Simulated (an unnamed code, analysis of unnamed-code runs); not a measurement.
# Se_S under the (001) surface of InS: energy against depth

How does the energy of Se_S change with depth under the (001) face of InS? Model: a cell of 48 host atoms with 1 S taken out and 1 Se put in, a symmetric slab with vacuum.

Main program and level: unnamed code; plane-wave PAW DFT, PBE and LDA; a slab with vacuum, neutral defects.

### 1. Starting point

The cell holds 48 atoms: 24 In, 23 S and 1 Se. Its edges and angles: a = 11.865 Å, b = 9.414 Å, c = 21.000 Å, α = 90.0°, β = 90.0°, γ = 90.0°. It derives from InS (space group Pnnm), repeated 3×2×1. Vacuum lies along c. Nearest the centre at fractional (0.501, 0.685, 0.688): Se29 at 0.00 Å, In27 at 2.57 Å, In11 at 2.58 Å, In25 at 2.75 Å, S21 at 3.62 Å, S15 at 3.80 Å, S31 at 3.80 Å, S23 at 3.83 Å.

As a file:

```xyz
48
Lattice="11.8648 0.0000 0.0000 0.0000 9.4139 0.0000 0.0000 0.0000 21.0000" Properties=species:S:1:pos:R:3
In    1.9751    3.0890   11.6713
In    1.9682    1.6093    9.3064
In    3.9545    0.5807   15.0866
In    3.9518    4.1311    5.8955
S     1.9692    2.8341   14.2466
S     1.9490    1.8669    6.7317
S     3.9528    4.7284   11.6555
S     3.9468   -0.0305    9.3218
In    1.9864    7.5458   11.9226
In    1.9941    6.5734    9.0534
In    3.9608    4.8284   14.1516
In    3.9672    9.2864    6.8243
S     1.9839    6.4512   14.4480
S     1.9927    7.6633    6.5288
S     3.9638    9.0707   12.5299
S     3.9715    5.0476    8.4509
In    5.9304    3.0895   11.6722
In    5.9244    1.6078    9.3088
In    7.9103    0.5775   15.0863
In    7.9016    4.1199    5.8945
S     5.9240    2.8361   14.2481
S     5.9067    1.8672    6.7351
S     7.9078    4.7293   11.6562
S     7.9020   -0.0325    9.3230
In    5.9411    7.5458   11.9217
In    5.9507    6.5736    9.0534
In    7.9153    4.8306   14.1521
In    7.9208    9.2886    6.8254
Se    5.9387    6.4528   14.4472
S     5.9473    7.6644    6.5279
S     7.9173    9.0731   12.5282
S     7.9269    5.0487    8.4494
In    9.8850    3.0893   11.6731
In    9.8775    1.6082    9.3090
In   11.8644    0.5790   15.0869
In   11.8529    4.1165    5.8950
S     9.8790    2.8375   14.2496
S     9.8582    1.8707    6.7374
S    11.8634    4.7284   11.6558
S    11.8571   -0.0301    9.3222
In    9.8961    7.5473   11.9232
In    9.9055    6.5728    9.0547
In   11.8699    4.8292   14.1518
In   11.8778    9.2859    6.8248
S     9.8939    6.4540   14.4467
S     9.9018    7.6672    6.5270
S    11.8744    9.0726   12.5292
S    11.8812    5.0470    8.4489
```

The cell's shortest repeat is 9.4 Å.

### 2. The clean slab

The slab is cut stoichiometric, symmetric and without a dipole, at the in-plane lattice of the database's bulk structure, and all its atoms relax. Miller indices refer to pymatgen's conventional standard cell, whose axes can be ordered otherwise than in the space-group symbol.

Input file slab/input.yaml:

```yaml
crystal:
  lattice:
    - [3.954932, 0.0, 0.0]
    - [0.0, 4.706971, 0.0]
    - [0.0, 0.0, 21.0]
  atoms:
    - { symbol: In, position: [0.5, 0.6257491, 0.5605307] }
    - { symbol: In, position: [0.5, 0.3742509, 0.4394693] }
    - { symbol: In, position: [1.0, 0.1257491, 0.6930681] }
    - { symbol: In, position: [1.0, 0.8742509, 0.3069319] }
    - { symbol: S, position: [0.5, 0.4612906, 0.674994] }
    - { symbol: S, position: [0.5, 0.5387094, 0.325006] }
    - { symbol: S, position: [1.0, 0.9612906, 0.5786048] }
    - { symbol: S, position: [1.0, 0.0387094, 0.4213952] }
basis:
  ecutwfc: 420
  xc_grid: 2
hamiltonian:
  xc: pbe
  pseudopotentials: { kind: paw, paw: { folder: soft_1 } }
kpoints:
  mp_grid: { grid: [3, 2, 1] }
scf:
  occupations: { method: fermi_dirac, width: 0.01 }
  max_iter: 80
relax:
  f_tol: 0.01
  max_steps: 100
  random_displacement: { amplitude: 0.03, seed: 4299 }
output:
  forces: true
  eigenvalues: true
```

Run with:

```sh
$ dft run input.yaml --threads 32 --pin off --max-ram 84787MiB --backend cuda --events-out ev --progress --plain --runs-dir out --max-vram 78GiB
```

Numbers of over 12 decimals in the logs are rounded to 6 here.

What it wrote:

```text
[...]
Engine: dft, aarch64-unknown-linux-gnu
[...]
Pseudopotential: In, paw, valence charge 13, recommended cutoff 420 eV (normal), soft_1/In.paw
Pseudopotential: S, paw, valence charge 6, recommended cutoff 420 eV (normal), soft_1/S.paw
Functional definition: PBE
[...]
Crystal: 8 atoms, lattice volume = 390.931 Å³
Basis set: ecut = 420 eV, 7665 PW (Γ), exchange–correlation on 54×64×288 points (8 copies of the dense FFT grid, shifted against one another)
Bands: 46, of which v1, the nominal top of the filled ones, is band 38 counted from 1 (37 counted from 0)
[...]
k-points: 4 of 6 (time reversal used)
[...]
Functional: x = pbe(κ = 0.804, μ = 0.219515), c = pbe(β = 0.066725)
SCF iter   1: F=—  HF=-26003.884775 eV  |F-HF|=—  |Δ(HF+E_count)|=         —  Δρ=2.78e-2  dr2=7.06e0  ethr=3.10e-3  ⟨swp⟩=8.8  Hψ=900  notcnv=0
[...]
SCF iter   6: F=-26002.441785 eV  HF=-26002.441785 eV  |F-HF|=2.18e-8  |Δ(HF+E_count)|=   7.69e-8  Δρ=4.78e-6  dr2=8.23e-8  ethr=1.32e-10  ⟨swp⟩=11.0  Hψ=1012  notcnv=0
SCF 6 converged in 6 iterations: F = -26002.441785 eV  dr2 = 8.23e-8
relax step   6: F+E_penalty+E_count = -26002.44178510 eV  Δ(F+E_penalty+E_count) = -3.369e-4 eV  max|allowed force component| = 7.688e-3 eV/Å  Δτ_max = 0.0077 Å  (6 SCF iters, accepted)
SCF converged after 6 iterations
Free energy (F): -26002.441785 eV
[...]
Fermi energy:    1.690274 eV
--- Per-component energies (eV) ---
[...]
--- Forces (eV/Å), atoms counted from 1 ---
[...]
--- Band table (eV) ---
[...]
--- Relaxed structure (6 steps of the walk, 6 accepted, 0 SCFs on fresh bases) ---
[...]
```

Elapsed: 3.3 s, on 1 × NVIDIA GB200 with 32 threads of Arm Neoverse V2, shared host; peak memory 1.1 GiB.

The steps of the relaxation:

```
step  energy less that of the first step (eV)  largest force component (eV/Å)
   1                                   0.0000                          0.9913
   2                                  -0.3897                          0.3135
   3                                  -0.4306                          0.3100
   4                                  -0.4577                          0.1220
   5                                  -0.4605                          0.0255
   6                                  -0.4608                          0.0077
```

The atoms that moved most (Å, from the sites as typed, ahead of the random displacement, the mean shift of all atoms taken out):

```
atom      dx      dy      dz  length
  S5  -0.001   0.212   0.183   0.280
  S6   0.000  -0.211  -0.183   0.280
  S7   0.000   0.116  -0.218   0.247
  S8   0.000  -0.116   0.218   0.247
 In3   0.000  -0.014  -0.131   0.131
 In4   0.000   0.014   0.131   0.131
 In1   0.000  -0.010   0.050   0.051
 In2   0.001   0.010  -0.050   0.051
```

With the common shift taken out, atoms move by up to 0.28 Å from the bulk-cut sites, and by up to 0.22 Å along the normal.

On a dense mesh the slab's energy differs by 15 meV an atom, so the supercells take one more k-point along each vector.

### 3. Does the supercell reconstruct?

The clean supercell is relaxed from displaced atoms, since a reconstruction that only the larger cell allows would otherwise be counted to the defect.

Input file pristine.relax/input.yaml:

```yaml
crystal:
  lattice:
    - [11.864796, 0.0, 0.0]
    - [0.0, 9.413942, 0.0]
    - [0.0, 0.0, 21.0]
  atoms:
    - { symbol: In, position: [0.16677311, 0.3115727, 0.56241399] }
    - { symbol: In, position: [0.16687125, 0.18791619, 0.43659578] }
    - { symbol: In, position: [0.33342999, 0.06116642, 0.68633528] }
    - { symbol: In, position: [0.33349756, 0.43837621, 0.31264895] }
[... 38 atom lines left out ...]
    - { symbol: In, position: [1.00009665, 0.56116642, 0.68633528] }
    - { symbol: In, position: [1.00016422, 0.93837621, 0.31264895] }
    - { symbol: S, position: [0.83340949, 0.75287949, 0.68319608] }
    - { symbol: S, position: [0.8334993, 0.74664773, 0.31578626] }
    - { symbol: S, position: [1.00012155, 0.99267815, 0.56769869] }
    - { symbol: S, position: [1.00013993, 0.50680411, 0.43127338] }
basis:
  ecutwfc: 420
  xc_grid: 2
hamiltonian:
  xc: pbe
  pseudopotentials: { kind: paw, paw: { folder: soft_1 } }
kpoints:
  mp_grid: { grid: [2, 2, 1] }
scf:
  occupations: { method: fermi_dirac, width: 0.01 }
  max_iter: 80
output:
  forces: true
relax:
  f_tol: 0.015
  max_steps: 80
  random_displacement: { amplitude: 0.05, seed: 4308 }
```

What it wrote:

```text
[...]
Crystal: 48 atoms, lattice volume = 2345.585 Å³
Basis set: ecut = 420 eV, 45839 PW (Γ), exchange–correlation on 160×128×288 points (8 copies of the dense FFT grid, shifted against one another)
Bands: 276, of which v1, the nominal top of the filled ones, is band 228 counted from 1 (227 counted from 0)
[...]
k-points: 4
[...]
SCF 2 converged in 8 iterations: F = -156013.617449 eV  dr2 = 1.45e-5
[...]
SCF 3 converged in 11 iterations: F = -156014.040749 eV  dr2 = 1.22e-8
[...]
SCF 6 converged in 8 iterations: F = -156014.687792 eV  dr2 = 5.28e-5
[...]
relax step   9: F+E_penalty+E_count = -156016.92971864 eV  Δ(F+E_penalty+E_count) = -8.764e-1 eV  max|allowed force component| = 8.272e-1 eV/Å  Δτ_max = 0.1966 Å  (7 SCF iters, dr2 threshold 1.00e-4 e [...]
[...]
relax step  10: F+E_penalty+E_count = -156017.68666898 eV  Δ(F+E_penalty+E_count) = -7.570e-1 eV  max|allowed force component| = 4.592e-1 eV/Å  Δτ_max = 0.1945 Å  (6 SCF iters, dr2 threshold 1.00e-4 e [...]
[...]
relax step  15: F+E_penalty+E_count = -156018.05841089 eV  Δ(F+E_penalty+E_count) = -3.224e-3 eV  max|allowed force component| = 1.055e-2 eV/Å  Δτ_max = 0.0297 Å  (8 SCF iters, accepted)
[...]
--- Relaxed structure (15 steps of the walk, 13 accepted, 0 SCFs on fresh bases) ---
[...]
```

The job ended after 14 s (1 × NVIDIA GB200 with 32 threads; peak memory 1.4 GiB).

Atoms end at most 0.67 Å from the small cell's positions: the larger cell lets the slab distort, and the defects are built on the new structure.

### 4. The defect, layer by layer

Each layer's defect is relaxed from random displacements. Layer 1 is shown in full.

Input file layer1_M0.relax/input.yaml:

```yaml
crystal:
  lattice:
    - [11.864796, 0.0, 0.0]
    - [0.0, 9.413942, 0.0]
    - [0.0, 0.0, 21.0]
  atoms:
    - { symbol: In, position: [0.16646839, 0.32813537, 0.55577576] }
    - { symbol: In, position: [0.1658877, 0.17095059, 0.44316052] }
    - { symbol: In, position: [0.33329339, 0.06168654, 0.71840742] }
    - { symbol: In, position: [0.33306729, 0.43882556, 0.28073807] }
    - { symbol: S, position: [0.16597097, 0.30105865, 0.67841126] }
    - { symbol: S, position: [0.16426421, 0.19831275, 0.32055574] }
    - { symbol: S, position: [0.33315429, 0.50227578, 0.55502397] }
    - { symbol: S, position: [0.3326494, -0.00324364, 0.44389435] }
    - { symbol: In, position: [0.16741745, 0.80155226, 0.56774309] }
    - { symbol: In, position: [0.16806651, 0.69826727, 0.43111612] }
    - { symbol: In, position: [0.33382975, 0.51289692, 0.6738873] }
    - { symbol: In, position: [0.33436361, 0.98644695, 0.324965] }
    - { symbol: S, position: [0.16721164, 0.6852803, 0.68799966] }
    - { symbol: S, position: [0.16794658, 0.81404019, 0.3108943] }
    - { symbol: S, position: [0.33408369, 0.96354377, 0.59666328] }
    - { symbol: S, position: [0.33472768, 0.53618428, 0.40242297] }
    - { symbol: In, position: [0.49982972, 0.32818651, 0.55581753] }
    - { symbol: In, position: [0.49932394, 0.17078819, 0.44327583] }
    - { symbol: In, position: [0.66670166, 0.06134392, 0.7183966] }
    - { symbol: In, position: [0.66596633, 0.43764212, 0.28069262] }
    - { symbol: S, position: [0.49929037, 0.30126076, 0.67848295] }
    - { symbol: S, position: [0.497836, 0.19834904, 0.32072072] }
    - { symbol: S, position: [0.66649037, 0.5023699, 0.555056] }
    - { symbol: S, position: [0.66600794, -0.00344773, 0.44395065] }
    - { symbol: In, position: [0.50073562, 0.80155283, 0.56770194] }
    - { symbol: In, position: [0.50154307, 0.6982853, 0.43111285] }
    - { symbol: In, position: [0.66712514, 0.51313697, 0.67390953] }
    - { symbol: In, position: [0.66759133, 0.98669053, 0.3250173] }
    - { symbol: Se, position: [0.50053337, 0.68545424, 0.6879627] }
    - { symbol: S, position: [0.50125669, 0.81415837, 0.31085162] }
    - { symbol: S, position: [0.66729056, 0.96379505, 0.59658205] }
    - { symbol: S, position: [0.66810563, 0.53629908, 0.40235099] }
    - { symbol: In, position: [0.83313657, 0.3281644, 0.55586023] }
    - { symbol: In, position: [0.83250351, 0.17083239, 0.4432834] }
    - { symbol: In, position: [0.99996711, 0.06150827, 0.71842384] }
    - { symbol: In, position: [0.99899491, 0.43727925, 0.28071291] }
    - { symbol: S, position: [0.83263381, 0.30140961, 0.6785545] }
    - { symbol: S, position: [0.83087687, 0.19871294, 0.32082935] }
    - { symbol: S, position: [0.99988084, 0.50228074, 0.55503584] }
    - { symbol: S, position: [0.99934984, -0.00319741, 0.4439139] }
    - { symbol: In, position: [0.83407192, 0.80170999, 0.56777082] }
    - { symbol: In, position: [0.83486413, 0.69820166, 0.43117672] }
    - { symbol: In, position: [1.00042644, 0.51297996, 0.67389289] }
    - { symbol: In, position: [1.00109675, 0.98639349, 0.32499217] }
    - { symbol: S, position: [0.83388417, 0.68557868, 0.68793735] }
    - { symbol: S, position: [0.83455067, 0.81445225, 0.31081137] }
    - { symbol: S, position: [1.00080678, 0.96373977, 0.59662803] }
    - { symbol: S, position: [1.00137842, 0.53612137, 0.40232643] }
basis:
  ecutwfc: 420
  xc_grid: 2
hamiltonian:
  xc: pbe
  pseudopotentials: { kind: paw, paw: { folder: soft_1 } }
kpoints:
  mp_grid: { grid: [2, 2, 1] }
scf:
  occupations: { method: fermi_dirac, width: 0.01 }
  max_iter: 80
output:
  forces: true
relax:
  f_tol: 0.03
  max_steps: 90
  random_displacement: { amplitude: 0.05, seed: 4300 }
```

What it wrote:

```text
[...]
Crystal: 48 atoms, lattice volume = 2345.585 Å³
Basis set: ecut = 420 eV, 45839 PW (Γ), exchange–correlation on 160×128×288 points (8 copies of the dense FFT grid, shifted against one another)
Bands: 281, of which v1, the nominal top of the filled ones, is band 233 counted from 1 (232 counted from 0)
[...]
k-points: 4
[...]
relax step   1: F+E_penalty+E_count = -160584.76478370 eV  Δ(F+E_penalty+E_count) = +0.000e0 eV  max|allowed force component| = 9.422e-1 eV/Å  Δτ_max = 0.0000 Å  (9 SCF iters, dr2 threshold 2.25e-5 eV [...]
[...]
SCF iter   2: F=—  HF=-160585.085557 eV  |F-HF|=—  |Δ(HF+E_count)|=   5.35e-2  Δρ=1.38e-3  dr2=6.29e-2  ethr=6.55e-5  ⟨swp⟩=4.2  Hψ=1700  notcnv=0  defer=159
[...]
SCF iter   6: F=-160585.077625 eV  HF=-160585.077624 eV  |F-HF|=4.31e-7  |Δ(HF+E_count)|=   3.85e-5  Δρ=4.61e-5  dr2=5.38e-5  ethr=1.19e-8  ⟨swp⟩=3.2  Hψ=4318  notcnv=0
[...]
SCF 7 converged in 8 iterations: F = -160585.149611 eV  dr2 = 2.55e-8
relax step   7: F+E_penalty+E_count = -160585.14961084 eV  Δ(F+E_penalty+E_count) = -2.066e-3 eV  max|allowed force component| = 1.761e-2 eV/Å  Δτ_max = 0.0252 Å  (8 SCF iters, accepted)
SCF converged after 8 iterations
[...]
--- Relaxed structure (7 steps of the walk, 6 accepted, 0 SCFs on fresh bases) ---
[...]
```

It took 7.9 s on 1 × NVIDIA GB200 with 32 threads; peak memory 1.5 GiB.

Relaxation path:

```
step  energy less that of the first step (eV)  largest force component (eV/Å)
   1                                   0.0000                          0.9422
   2                                  -0.3128                          0.4350
   3                                  -0.2545                          0.3309
   4                                  -0.3312                          0.3261
   5                                  -0.3658                          0.2132
   6                                  -0.3828                          0.0354
   7                                  -0.3848                          0.0176
```

Relaxation step 3 was tried and not accepted.

The atoms that moved most (Å, from the sites as typed, ahead of the random displacement, the mean shift of all atoms taken out):

```
atom      dx      dy      dz  length
Se29  -0.003   0.029   0.173   0.176
In35   0.002  -0.105  -0.001   0.105
 S21   0.006  -0.082  -0.026   0.086
In11  -0.061  -0.041   0.030   0.079
In27   0.057  -0.038   0.029   0.075
 S47  -0.005   0.037  -0.030   0.047
 S13  -0.029   0.027  -0.022   0.045
 S45   0.024   0.027  -0.023   0.042
```

Neighbours of Se29 at the end:

```
atom  distance (Å)
In27         2.683
In11         2.684
In25         2.932
 S21         3.749
 S15         3.885
 S31         3.886
 S23         3.950
  S7         3.952
 S13         3.985
 S45         3.987
```

All relaxations:

```
layer  depth (Å)  moment (μB)    outcome  structures computed  largest displacement from the input (Å)   time
    1       0.64            0  converged                    7                                     0.18  7.9 s
    2       3.43            0  converged                    5                                     0.11  5.7 s
```

The relaxation ends 8.0 meV an atom lower than the displaced start, with a largest force component of 0.018 eV/Å.

(Continued in part 2 of 2.)

[Logs are printed without paths, hosts, clocks, repeated set-up lines and the standing remarks that a program may print on its own settings, such as how far it seeks lower states.]

[Hosts, paths, dates, database ids (printed as entryN), source tags and the programs' standing remarks are cut or masked in the printed files.]

[Maps of the electrostatic potential energy from the unnamed code leave out the sawtooth potential of an applied field or a dipole correction, so their vacuum need not be flat.]
